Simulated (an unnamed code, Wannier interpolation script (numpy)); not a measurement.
# SrHg: cost and accuracy of the Hall conductivities, part 2 of 2

Aim: repeat the whole chain for SrHg with tighter settings, and see what each step buys.

unnamed code; PBE, plane waves, spinors with spin–orbit coupling; Wannier interpolation.

So far. Step 8 (The state with spin–orbit coupling, the unnamed code): Against the run before, the free energy moves by 15 meV an atom.

### Step 9. The Wannier set

Level of this step: PBE plane-wave DFT on spinors with spin-orbit coupling, PAW potentials; Wannier functions (unnamed code).

The Wannier step is made anew for this run.

Trial orbitals: Sr 5s, Sr 5p, Sr 4d, Hg 6s, Hg 6p and Hg 5d (36 spinor functions). The windows are counted from the Fermi energy of the run before: outer to 25.2 eV above it, frozen to 4.0 eV.

File input.yaml:

```yaml
crystal:
  lattice:
    - [3.955, 0.0, 0.0]
    - [0.0, 3.955, 0.0]
    - [0.0, 0.0, 3.955]
  atoms:
    - { symbol: Sr, position: [0.5, 0.5, 0.5] }
    - { symbol: Hg, position: [0.0, 0.0, 0.0] }
kpoints:
  mp_grid: { grid: [7, 7, 7] }
scf:
  occupations: { method: fermi_dirac, width: 0.05 }
  n_extra_bands: 24
  max_iter: 120
hamiltonian:
  xc: pbe
magnetization:
  noncollinear: true
  spin_orbit: true
checkpoint:
  read: ck
output:
  wannier:
    kmesh: [4, 4, 4]
    projections:
      - { species: Sr, l: s, shell: 5 }
      - { species: Sr, l: p, shell: 5 }
      - { species: Sr, l: d, shell: 4 }
      - { species: Hg, l: s, shell: 6 }
      - { species: Hg, l: p, shell: 6 }
      - { species: Hg, l: d, shell: 5 }
    seedname: w
    disentanglement: { window: [2.2, 35.73], frozen_window: [2.2, 14.48] }
```

Command:

```console
> dft run input.yaml --threads 4 --pin off --max-ram 9216MiB --backend cpu --events-out ev --progress --plain --runs-dir out
```

Numbers of over 12 decimals in the logs are rounded to 6 here.

The program printed:

```text
[...]
Crystal: 2 atoms, lattice volume = 61.864 Å³
Basis set: ecut = 420 eV, 1213 PW (Γ)
Bands: 54, of which v1, the nominal top of the filled ones, is band 30 counted from 1 (29 counted from 0)
Symmetry: 48 space group operations + 48 with time reversal
[...]
k-points: 20 of 343
Projection manifold: j_resolved (fully-relativistic pseudo-atomic orbitals)
[...]
k-point 0: bands = [... 26 lower, 4.3162, 4.3162, 12.1609, 12.1609, 12.1609, 12.1609, 13.6853, 13.6853, ... 20 higher]
  k-point 1: bands = [... 26 lower, 4.3090, 4.3090, 11.6036, 11.6036, 12.1705, 12.1705, 13.4749, 13.4749, ... 20 higher]
  k-point 2: bands = [... 26 lower, 4.7534, 4.7534, 9.9432, 9.9432, 12.1932, 12.1932, 12.9869, 12.9869, ... 20 higher]
  k-point 19: bands = [... 26 lower, 7.5060, 7.5060, 9.4891, 9.4891, 10.0310, 10.0310, 10.6039, 10.6039, ... 20 higher]
[key lines of the parts left out:]
SCF converged after 3 iterations
Magnetization: |M| = 0.0000 μB,  M = (+0.0000, +0.0000, +0.0000) μB
Free energy (F): -17400.066950 eV
Fermi energy:    10.482720 eV
```

Run time: 10 s. Hardware: 4 threads of Intel Xeon 6975P-C (Granite Rapids), shared host; peak memory 0.87 GiB.

The run wrote the overlaps, projections and energies for the next step.

### Step 10. Sums over the zone

The script again builds its own model from the overlaps and sums it.

File berry.in:

```
seed = w
model = projections
fermi_energy = 10.48272
temperature = 100
threads = 4
electrons = 14
meshes = 24 24 24  52 52 52  80 80 80
reduce_mesh = true
outer_window = 2.2 35.67
frozen_window = 2.2 14.48
subspace_iterations = 15
spread_steps = 150
start = atomic
broadening = 0.05
bands_file = bands.tsv
path = 0 0 0  0 0.5 0  0.5 0.5 0  0 0 0  0.5 0.5 0.5  0 0.5 0
check_window = 1.5
```

Command:

```console
> python berry.py berry.in
```

The program printed:

```text
Wannier interpolation of Berry-phase quantities

 bands 86, functions 36, k-points 64 (4 4 4), neighbours 6
 states in the outer window: 64 to 68; frozen: 18 to 22
 subspace: Omega_I = 43.3643 A^2 after 15 iterations; least singular value of the projections 8.36e-02; spread descent 30 steps; share on the trial orbitals 0.9900
 total spread 70.7268 A^2
   n      centre (A)                     spread (A^2)
   1    1.9775    1.9775    1.9775     2.5886
   2    1.9775    1.9775    1.9775     2.5886
   3    1.9775    1.9775    1.9775     3.3534
   4    1.9775    1.9775    1.9775     3.3534
   5    1.9775    1.9775    1.9775     3.3534
   6    1.9775    1.9775    1.9775     3.3534
[...]
sums are averaged over 96 operations of the point group (48 with time reversal)
 Fermi level of the model for 14 electrons at 100 K: 10.5599 eV (+77 meV from the typed one)

 bands on the path within 1.5 eV of the Fermi level: miss against the run's own, r.m.s. 16.1 meV, largest 49 meV (452 levels)
 model ready after 6 s

 anomalous Hall conductivity at the Fermi level (S/cm)
   mesh            T = 0: yz          zx          xy    |  T: yz          zx          xy       seconds   points summed
   24   24   24          0.0         0.0         0.0  |         0.0         0.0         0.0       7.5     13824
   52   52   52          0.0         0.0         0.0  |         0.0         0.0         0.0       3.0      5376
   80   80   80          0.0         0.0         0.0  |         0.0         0.0         0.0      10.0     18304
 mesh 24 24 24: spin Hall z:xy x:yz y:zx     -54.7     -54.7     -54.7; orbital    1066.5    1066.5    1066.5; Nernst   0.000   0.000   0.000
 mesh 52 52 52: spin Hall z:xy x:yz y:zx     -57.0     -57.0     -57.0; orbital    1065.7    1065.7    1065.7; Nernst   0.000   0.000   0.000
 mesh 80 80 80: spin Hall z:xy x:yz y:zx     -56.7     -56.7     -56.7; orbital    1066.2    1066.2    1066.2; Nernst   0.000   0.000   0.000
 largest part removed by the averaging on the shifted mesh 24 24 24 (noise of model and mesh): ahc 0, shc 1, ohc 2

 at the Fermi level, T = 100 K: states below 13.999, density of states 1.278 /eV a cell
[...]
plasma energies xx yy zz (eV):    4.654    4.654    4.654
[...]
spin Hall conductivity ((hbar/e) S/cm); rows current, columns field
   x         0.0        0.0        0.0
             0.0        0.0      -56.7
             0.0       56.7        0.0
   y         0.0        0.0       56.7
             0.0        0.0        0.0
           -56.7        0.0        0.0
   z         0.0      -56.7        0.0
            56.7        0.0        0.0
             0.0        0.0        0.0
 orbital (atom-centred) Hall conductivity ((hbar/e) S/cm); rows current, columns field
   x         0.0        0.0        0.0
             0.0        0.0     1066.2
             0.0    -1066.2        0.0
   y         0.0        0.0    -1066.2
             0.0        0.0        0.0
          1066.2        0.0        0.0
   z         0.0     1066.2        0.0
         -1066.2        0.0        0.0
             0.0        0.0        0.0
[...]
done after 26 s
```

Wall time 26 s (4 threads); peak memory 0.33 GiB; 92 s of CPU time.

Counting electrons on the dense mesh moves the Fermi energy by +77 meV from the typed one; the mesh and smearing of the self-consistent run and the miss of the model all enter. All sums of the script use the moved value.

The model follows the run's bands within 1.5 eV of the Fermi energy to 16 meV r.m.s. and 49 meV at worst, inside the 50 and 400 meV that were set as limits.

On the meshes from coarse to fine the spin Hall component z:xy at 100 K reads -55, -57 and -57 (hbar/e) S/cm. The last step changes it by under 1 %, so at the Fermi energy the sum has settled for this model.

### Step 11. Trends

| run | spin Hall conductivity ((hbar/e) S/cm) | miss along the path near the Fermi energy, r.m.s. (eV) | core-minutes |
| --- | --- | --- | --- |
| 420 eV, SCF 5×5×5, Wannier 4×4×4 | -54 | 0.0180 | 2.7 |
| 420 eV, SCF 7×7×7, Wannier 4×4×4 | -57 | 0.0161 | 2.8 |

The runs together, line z:xy. The spin Hall conductivity, z:xy by shift of the Fermi energy, zero at the neutral filling; values in (hbar/e) S/cm:

| shift of the Fermi energy (eV) | 420 eV, SCF 5×5×5, Wannier 4×4×4 | 420 eV, SCF 7×7×7, Wannier 4×4×4 |
| --- | --- | --- |
| -1.50 | 2.2 | 2.3 |
| -1.35 | 4.1 | 4.2 |
| -1.20 | 23.5 | 22.4 |
| -1.05 | 59.9 | 56.3 |
| -0.95 | 80 | 75.3 |
| -0.80 | 93.7 | 91.3 |
| -0.65 | 16.3 | 22 |
| -0.50 | -117 | -113 |
| -0.35 | -165 | -163 |
| -0.20 | -136 | -138 |
| -0.05 | -81.3 | -84.5 |
| 0.00 | -54.5 | -56.7 |
| 0.05 | -20.1 | -20.9 |
| 0.20 | 126 | 125 |
| 0.35 | 165 | 170 |
| 0.50 | 178 | 186 |
| 0.65 | 177 | 186 |
| 0.80 | 162 | 164 |
| 0.95 | 123 | 116 |
| 1.05 | 81.7 | 64.2 |
| 1.20 | 30.7 | 10.2 |
| 1.35 | 2.6 | -15.4 |
| 1.50 | -23.2 | -23.9 |

### Step 12. What came out

| Item | Value |
| --- | --- |
| spin Hall conductivity z:xy, 420 eV, SCF 5×5×5, Wannier 4×4×4 | -54 (hbar/e) S/cm |
| spin Hall conductivity z:xy, 420 eV, SCF 7×7×7, Wannier 4×4×4 | -57 (hbar/e) S/cm |

Runs whose values don't stand are left out. From the first to the last of the runs compared the spin Hall conductivity goes from -54 to -57 (hbar/e) S/cm, at 1.0 times the cost; the last two runs agree within 6 %. Only the intrinsic part is computed; wherever there are carriers, scattering adds side-jump and skew parts of either sign.

[Logs and program files are shortened in this print: banners, set-up blocks, solver, clock and traceback lines can be left out without a mark of their own.]

[Logs are printed without paths, hosts, clocks, repeated set-up lines and the standing remarks that a program may print on its own settings, such as how far it seeks lower states.]

[Hosts, paths, dates, database ids (printed as entryN), source tags and the programs' standing remarks are cut or masked in the printed files.]

[Where a cell is said to come from a database of computed structures, the database is the Materials Project.]

[Lattice constants of own cells that a recipe calls measured were typed without a cited source.]
